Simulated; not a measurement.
# Direct or indirect: MgTe (P6_3mc)

```cif
data_structure
_symmetry_space_group_name_H-M 'P6_3mc'
_symmetry_Int_Tables_number 186
_cell_length_a 4.5200
_cell_length_b 4.5200
_cell_length_c 7.3300
_cell_angle_alpha 90.000
_cell_angle_beta 90.000
_cell_angle_gamma 120.000
_cell_volume 129.69
loop_
_atom_site_label
_atom_site_type_symbol
_atom_site_symmetry_multiplicity
_atom_site_Wyckoff_symbol
_atom_site_fract_x
_atom_site_fract_y
_atom_site_fract_z
_atom_site_occupancy
Te1 Te 2 b 0.66667 0.33333 0.88500 1
Mg1 Mg 2 b 0.66667 0.33333 0.50000 1
```

Method: PBE, independent particles, without spin-orbit coupling, line width 0.1 eV (Gaussian). The band structure gives a fundamental gap of 2.56 eV. The spectrum of vertical transitions near the edge:

```csv
E (eV),"Im ε, E ∥ xy","Im ε, E ∥ z"
2.10,0.00,0.00
2.22,0.00,0.00
2.34,0.00,0.00
2.46,0.00,0.02
2.58,0.01,0.21
2.70,0.12,0.51
2.82,0.39,0.71
2.94,0.58,0.85
3.06,0.72,0.98
3.18,0.83,1.09
3.30,0.94,1.21
3.42,1.07,1.35
3.54,1.41,1.50
3.66,2.26,2.01
3.78,3.79,5.36
3.90,5.97,9.62
4.02,7.07,11.00
```

Problem. Is the gap direct or indirect, and about where do vertical transitions set in?

Solution. Direct: the band path has its least direct gap at the fundamental one, 2.56 eV, and the curves rise from there. Lines are broadened by 0.1 eV, which spreads the edge.

What the underlying runs cost (PBE, MgTe, 4 atoms, k-mesh 6×6×3, cutoff 420 eV), all on 4 threads of AMD EPYC 7R43 (Zen 3), shared host:

| run | dense mesh | wall time |
| --- | --- | --- |
| SCF and bands | – | 4.8 s |
| SCF and optical response | 9×9×5 | 92 s |

[Logs are printed without paths, hosts, clocks, repeated set-up lines and the standing remarks that a program may print on its own settings, such as how far it seeks lower states.]
